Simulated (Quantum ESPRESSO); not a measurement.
# The valence band of TiS2 as photoemission sees it, part 18 of 22

Wanted: projected DOS of TiS2, weighted into photoemission and X-ray emission spectra, at several levels of theory.

Quantum ESPRESSO 7.5; DFT, PBE, plane waves, ultrasoft GBRV pseudopotentials, scalar-relativistic (the session's first sound run).

So far. Step 17 (Another Hubbard U: bands): On this path the gap is indirect, 1.37 eV, with the valence top at Γ and the conduction bottom at L. The least direct gap is 1.74 eV. Step 18 (Other settings: self-consistent run: diagonalization = …): Against step 2 (now other solver), the free energy stays within 0.05 meV an atom and the pressure goes from 0.416 GPa to 0.385 GPa. The two runs end at the same energy.

The database entry behind the starting cell is an old determination (1949), so it need not match the best structure at ambient conditions.

### 19. Other settings: levels for the DOS: diagonalization = "rmm-davidson"

Level of this step: DFT, PBE, plane waves, ultrasoft GBRV pseudopotentials, scalar-relativistic; changed: diagonalization = "rmm-davidson" (Quantum ESPRESSO).

The levels for the density of states are solved on the fixed potential, without another SCF cycle.

The input, nscf.in:

```
&control
  calculation = 'nscf'
  prefix = 'pes'
  outdir = './tmp'
  pseudo_dir = './pp'
  verbosity = 'high'
/
&system
  ibrav = 0
  nat = 3
  ntyp = 2
  ecutwfc = 40.0
  ecutrho = 200.0
  occupations = 'smearing'
  nbnd = 22
  smearing = 'fd'
  degauss = 0.00147
/
&electrons
  conv_thr = 1.8e-08
  mixing_beta = 0.5
  electron_maxstep = 120
  diagonalization = 'rmm-davidson'
  diago_full_acc = .true.
/
ATOMIC_SPECIES
Ti 47.8670 ti_pbe_v1.4.uspp.F.UPF
S 32.0600 s_pbe_v1.4.uspp.F.UPF
CELL_PARAMETERS angstrom
 3.412000000 0.000000000 0.000000000
 -1.706000000 2.954878678 0.000000000
 0.000000000 0.000000000 5.695000000
ATOMIC_POSITIONS crystal
Ti 0.000000000 0.000000000 0.000000000
S 0.666666667 0.333333333 0.750000000
S 0.333333333 0.666666667 0.250000000
K_POINTS automatic
12 12 8 0 0 0
```

Launch:

```console
$ OMP_NUM_THREADS=1 mpirun -n 4 pw.x -nk 4 -in nscf.in > nscf.out
```

What it wrote:

```text
[banner, memory and clock lines left out]
Program PWSCF v.7.5 starts

          URL

     Atomic positions and unit cell read from directory:
     ./tmp/pes.save/

     Message from routine setup:
     using ibrav=0 with symmetry is DISCOURAGED, use correct ibrav instead

     G-vector sticks info

     bravais-lattice index     =            0
     lattice parameter (alat)  =       6.4477  a.u.
     unit-cell volume          =     387.4708 (a.u.)^3
     number of atoms/cell      =            3
     number of atomic types    =            2
     number of electrons       =        24.00
     number of Kohn-Sham states=           22
     kinetic-energy cutoff     =      40.0000  Ry
     charge density cutoff     =     200.0000  Ry
     Exchange-correlation=  SLA  PW   PBX  PBC
                           (   1   4   3   4   0   0   0)

     celldm(1)=   6.447746  celldm(2)=   0.000000  celldm(3)=   0.000000
     celldm(4)=   0.000000  celldm(5)=   0.000000  celldm(6)=   0.000000

     crystal axes: (cart. coord. in units of alat)
               a(1) = (   1.000000   0.000000   0.000000 )
               a(2) = (  -0.500000   0.866025   0.000000 )
               a(3) = (   0.000000   0.000000   1.669109 )

     reciprocal axes: (cart. coord. in units 2 pi/alat)
               b(1) = (  1.000000  0.577350 -0.000000 )
               b(2) = (  0.000000  1.154701  0.000000 )
               b(3) = (  0.000000 -0.000000  0.599122 )

     PseudoPot. # 1 for Ti read from file:
     ./pp/ti_pbe_v1.4.uspp.F.UPF
     Pseudo is Ultrasoft + core correction, Zval = 12.0
     Generated by new atomic code, or converted to UPF format
     Using radial grid of  851 points,  6 beta functions with:
                l(1) =   0
                l(2) =   0
                l(3) =   1
                l(4) =   1
                l(5) =   2
                l(6) =   2
     Q(r) pseudized with  6 coefficients,  rinner =    1.000   1.000   1.000
                                                       1.000   1.000

     PseudoPot. # 2 for S  read from file:
     ./pp/s_pbe_v1.4.uspp.F.UPF
     Pseudo is Ultrasoft + core correction, Zval =  6.0
     Generated by new atomic code, or converted to UPF format
     Using radial grid of  907 points,  6 beta functions with:
                l(1) =   0
                l(2) =   0
                l(3) =   1
                l(4) =   1
                l(5) =   2
                l(6) =   2
     Q(r) pseudized with  8 coefficients,  rinner =    1.300   1.300   1.300
                                                       1.300   1.300

     atomic species   valence    mass     pseudopotential
     Ti               12.00    47.86700     Ti( 1.00)
     S                 6.00    32.06000     S ( 1.00)

     12 Sym. Ops., with inversion, found

                                    s                        frac. trans.

      isym =  1     identity

 cryst.   s( 1) = (     1          0          0      )
                  (     0          1          0      )
                  (     0          0          1      )

 cart.    s( 1) = (  1.0000000  0.0000000  0.0000000 )
                  (  0.0000000  1.0000000  0.0000000 )
                  (  0.0000000  0.0000000  1.0000000 )

      isym =  2     180 deg rotation - cart. axis [1,0,0]

 cryst.   s( 2) = (     1          0          0      )
                  (    -1         -1          0      )
                  (     0          0         -1      )

 cart.    s( 2) = (  1.0000000  0.0000000  0.0000000 )
                  (  0.0000000 -1.0000000  0.0000000 )
                  (  0.0000000  0.0000000 -1.0000000 )

      isym =  3     120 deg rotation - cryst. axis [0,0,1]

 cryst.   s( 3) = (     0          1          0      )
                  (    -1         -1          0      )
                  (     0          0          1      )

 cart.    s( 3) = ( -0.5000000 -0.8660254  0.0000000 )
                  (  0.8660254 -0.5000000  0.0000000 )
                  (  0.0000000  0.0000000  1.0000000 )

      isym =  4     120 deg rotation - cryst. axis [0,0,-1]

 cryst.   s( 4) = (    -1         -1          0      )
                  (     1          0          0      )
                  (     0          0          1      )

 cart.    s( 4) = ( -0.5000000  0.8660254  0.0000000 )
                  ( -0.8660254 -0.5000000  0.0000000 )
                  (  0.0000000  0.0000000  1.0000000 )

      isym =  5     180 deg rotation - cryst. axis [0,1,0]

 cryst.   s( 5) = (    -1         -1          0      )
[...]
cart.    s( 5) = ( -0.5000000 -0.8660254  0.0000000 )
[...]
isym =  6     180 deg rotation - cryst. axis [1,1,0]

 cryst.   s( 6) = (     0          1          0      )
[...]
cart.    s( 6) = ( -0.5000000  0.8660254  0.0000000 )
[...]
isym =  7     inversion

 cryst.   s( 7) = (    -1          0          0      )
[...]
cart.    s( 7) = ( -1.0000000  0.0000000  0.0000000 )
[...]
isym =  8     inv. 180 deg rotation - cart. axis [1,0,0]

 cryst.   s( 8) = (    -1          0          0      )
[...]
cart.    s( 8) = ( -1.0000000  0.0000000  0.0000000 )
[...]
isym =  9     inv. 120 deg rotation - cryst. axis [0,0,1]

 cryst.   s( 9) = (     0         -1          0      )
[...]
cart.    s( 9) = (  0.5000000  0.8660254  0.0000000 )
[...]
isym = 10     inv. 120 deg rotation - cryst. axis [0,0,-1]

 cryst.   s(10) = (     1          1          0      )
[...]
cart.    s(10) = (  0.5000000 -0.8660254  0.0000000 )
[...]
isym = 11     inv. 180 deg rotation - cryst. axis [0,1,0]

 cryst.   s(11) = (     1          1          0      )
                  (     0         -1          0      )
                  (     0          0          1      )

 cart.    s(11) = (  0.5000000  0.8660254  0.0000000 )
                  (  0.8660254 -0.5000000  0.0000000 )
                  (  0.0000000  0.0000000  1.0000000 )

      isym = 12     inv. 180 deg rotation - cryst. axis [1,1,0]

 cryst.   s(12) = (     0         -1          0      )
                  (    -1          0          0      )
                  (     0          0          1      )

 cart.    s(12) = (  0.5000000 -0.8660254  0.0000000 )
                  ( -0.8660254 -0.5000000  0.0000000 )
                  (  0.0000000  0.0000000  1.0000000 )

   Cartesian axes

     site n.     atom                  positions (alat units)
         1        Ti     tau(   1) = (   0.0000000   0.0000000   0.0000000  )
[...]
11.2233  14.4852  15.7541  17.0459  17.7870  18.5054

     occupation numbers
[...]
0.0000   0.0000   0.0000   0.0000   0.0000   0.0000

          k = 0.0000 0.0962 0.2247 (  1664 PWs)   bands (ev):

[...]
occupation numbers
[...]
k = 0.0000 0.0962-0.2996 (  1660 PWs)   bands (ev):

[...]
occupation numbers
[...]
k = 0.0000 0.1925 0.0000 (  1669 PWs)   bands (ev):

[...]
occupation numbers
[...]
k = 0.0000 0.1925 0.0749 (  1668 PWs)   bands (ev):

[...]
occupation numbers
[...]
k = 0.0000 0.1925 0.1498 (  1662 PWs)   bands (ev):

[...]
occupation numbers
[...]
k = 0.0000 0.1925 0.2247 (  1666 PWs)   bands (ev):

[...]
occupation numbers
[...]
k = 0.0000 0.1925-0.2996 (  1664 PWs)   bands (ev):

[...]
occupation numbers
[...]
k = 0.0000 0.2887 0.0000 (  1661 PWs)   bands (ev):

[...]
occupation numbers
[...]
k = 0.0000 0.2887 0.0749 (  1664 PWs)   bands (ev):

[...]
k = 0.0000 0.2887 0.1498 (  1672 PWs)   bands (ev):

[...]
k = 0.0000 0.2887 0.2247 (  1662 PWs)   bands (ev):

[...]
k = 0.0000 0.2887-0.2996 (  1656 PWs)   bands (ev):

[...]
k = 0.0000 0.3849-0.2996 (  1664 PWs)   bands (ev):

[...]
k = 0.0000 0.4811-0.2996 (  1660 PWs)   bands (ev):

[...]
k = 0.0000-0.5774 0.0000 (  1638 PWs)   bands (ev):

[...]
k = 0.0000-0.5774 0.0749 (  1632 PWs)   bands (ev):

[...]
k = 0.0000-0.5774 0.1498 (  1640 PWs)   bands (ev):

[...]
k = 0.0000-0.5774 0.2247 (  1660 PWs)   bands (ev):

[...]
k = 0.0000-0.5774-0.2996 (  1652 PWs)   bands (ev):

[...]
k = 0.0833 0.1443-0.2996 (  1664 PWs)   bands (ev):

[...]
k = 0.0833 0.2406-0.2996 (  1666 PWs)   bands (ev):

[...]
k = 0.0833 0.3368-0.2996 (  1664 PWs)   bands (ev):

[...]
k = 0.0833 0.4330-0.2996 (  1660 PWs)   bands (ev):

[...]
k = 0.0833 0.5292-0.2996 (  1652 PWs)   bands (ev):

[...]
k = 0.1667 0.2887-0.2996 (  1654 PWs)   bands (ev):

[...]
k = 0.1667 0.3849-0.2996 (  1658 PWs)   bands (ev):

[...]
k = 0.1667 0.4811-0.2996 (  1652 PWs)   bands (ev):

[...]
k = 0.1667 0.5774-0.2996 (  1642 PWs)   bands (ev):

[...]
k = 0.2500 0.4330-0.2996 (  1642 PWs)   bands (ev):

[...]
k = 0.2500 0.5292 0.0000 (  1651 PWs)   bands (ev):

[...]
k = 0.2500 0.5292 0.0749 (  1648 PWs)   bands (ev):

[...]
k = 0.2500 0.5292 0.1498 (  1649 PWs)   bands (ev):

[...]
k = 0.2500 0.5292 0.2247 (  1654 PWs)   bands (ev):

[...]
k = 0.3333 0.5774 0.0000 (  1668 PWs)   bands (ev):

[...]
k = 0.3333 0.5774 0.0749 (  1659 PWs)   bands (ev):

[...]
k = 0.3333 0.5774 0.1498 (  1653 PWs)   bands (ev):

[...]
k = 0.3333 0.5774 0.2247 (  1650 PWs)   bands (ev):

[...]
k = 0.0000 0.2887-0.1498 (  1672 PWs)   bands (ev):

[...]
k = 0.0000 0.2887-0.2247 (  1662 PWs)   bands (ev):

[...]
k = 0.0000 0.3849-0.0749 (  1659 PWs)   bands (ev):

[...]
k = 0.0000 0.3849-0.1498 (  1655 PWs)   bands (ev):

[...]
k = 0.0000 0.3849-0.2247 (  1655 PWs)   bands (ev):

[...]
k = 0.0000 0.4811-0.0749 (  1645 PWs)   bands (ev):

[...]
k = 0.0000 0.4811-0.1498 (  1653 PWs)   bands (ev):

[...]
k = 0.0000 0.4811-0.2247 (  1652 PWs)   bands (ev):

[...]
k =-0.0833 0.2406-0.0749 (  1669 PWs)   bands (ev):

[...]
k =-0.0833 0.2406-0.1498 (  1668 PWs)   bands (ev):

[...]
k =-0.0833 0.2406-0.2247 (  1663 PWs)   bands (ev):

[...]
k =-0.0833 0.3368-0.0749 (  1656 PWs)   bands (ev):

[...]
k =-0.0833 0.3368-0.1498 (  1662 PWs)   bands (ev):

[...]
k =-0.0833 0.3368-0.2247 (  1663 PWs)   bands (ev):

[...]
k =-0.0833 0.4330-0.0749 (  1645 PWs)   bands (ev):

[...]
k =-0.0833 0.4330-0.1498 (  1649 PWs)   bands (ev):

[...]
k =-0.0833 0.4330-0.2247 (  1651 PWs)   bands (ev):

[...]
k =-0.0833 0.5292-0.0749 (  1641 PWs)   bands (ev):

[...]
k =-0.0833 0.5292-0.1498 (  1650 PWs)   bands (ev):

[...]
k =-0.0833 0.5292-0.2247 (  1649 PWs)   bands (ev):

[...]
k =-0.1667 0.3849-0.0749 (  1657 PWs)   bands (ev):

[...]
k =-0.1667 0.3849-0.1498 (  1651 PWs)   bands (ev):

[...]
occupation numbers
[...]
k =-0.1667 0.3849-0.2247 (  1649 PWs)   bands (ev):

[...]
occupation numbers
[...]
k =-0.1667 0.4811-0.0749 (  1649 PWs)   bands (ev):

[...]
occupation numbers
[...]
k =-0.1667 0.4811-0.1498 (  1643 PWs)   bands (ev):

[...]
occupation numbers
[...]
k =-0.1667 0.4811-0.2247 (  1646 PWs)   bands (ev):

[...]
11.8502  14.5111  15.9480  16.5399  17.2667  17.5135

     occupation numbers
[...]
0.0000   0.0000   0.0000   0.0000   0.0000   0.0000

          k =-0.2500 0.5292-0.0749 (  1648 PWs)   bands (ev):

[...]
11.2186  14.6829  16.5390  17.2010  17.7046  18.2531

     occupation numbers
[...]
0.0000   0.0000   0.0000   0.0000   0.0000   0.0000

          k =-0.2500 0.5292-0.1498 (  1649 PWs)   bands (ev):

   -49.8294 -26.1278 -26.0908 -26.0414  -4.1212  -4.0781   3.2143   3.5926
     4.2668   5.0348   5.4369   5.5736   8.9010   9.3090   9.5155  10.8415
    11.4653  14.9757  16.1302  16.7934  17.3838  18.1943

     occupation numbers
     1.0000   1.0000   1.0000   1.0000   1.0000   1.0000   1.0000   1.0000
     1.0000   1.0000   1.0000   1.0000   0.0000   0.0000   0.0000   0.0000
     0.0000   0.0000   0.0000   0.0000   0.0000   0.0000

          k =-0.2500 0.5292-0.2247 (  1654 PWs)   bands (ev):

   -49.8294 -26.1278 -26.0908 -26.0415  -4.1303  -4.0649   3.1853   3.4703
     4.3627   4.9082   5.5609   5.7007   8.8406   9.2472   9.4621  10.9935
    11.6834  15.0336  15.9636  16.5008  17.3134  18.0918

     occupation numbers
     1.0000   1.0000   1.0000   1.0000   1.0000   1.0000   1.0000   1.0000
     1.0000   1.0000   1.0000   1.0000   0.0000   0.0000   0.0000   0.0000
     0.0000   0.0000   0.0000   0.0000   0.0000   0.0000

     the Fermi energy is     7.8103 ev
     (compare with:     7.8163 eV, computed in scf)

     XML data file, pseudopotentials, collected wavefunctions

                                        0.00s GPU  (    1865 calls)
```

It took 12 s on 4 MPI ranks of Intel Xeon Platinum 8488C (Sapphire Rapids), shared host.

Numbers from this step:

```yaml
fermi_energy: 7.810 eV
```

(Continued in part 19 of 22.)

[Logs are printed without paths, hosts, clocks, repeated set-up lines and the standing remarks that a program may print on its own settings, such as how far it seeks lower states.]

[Hosts, paths, dates, database ids (printed as entryN), source tags and the programs' standing remarks are cut or masked in the printed files.]

[Maps of the electrostatic potential energy from the unnamed code leave out the sawtooth potential of an applied field or a dipole correction, so their vacuum need not be flat; work functions include it.]

[Peak lists hold at most the 14 tallest peaks of each spectrum; further lines can be left out.]
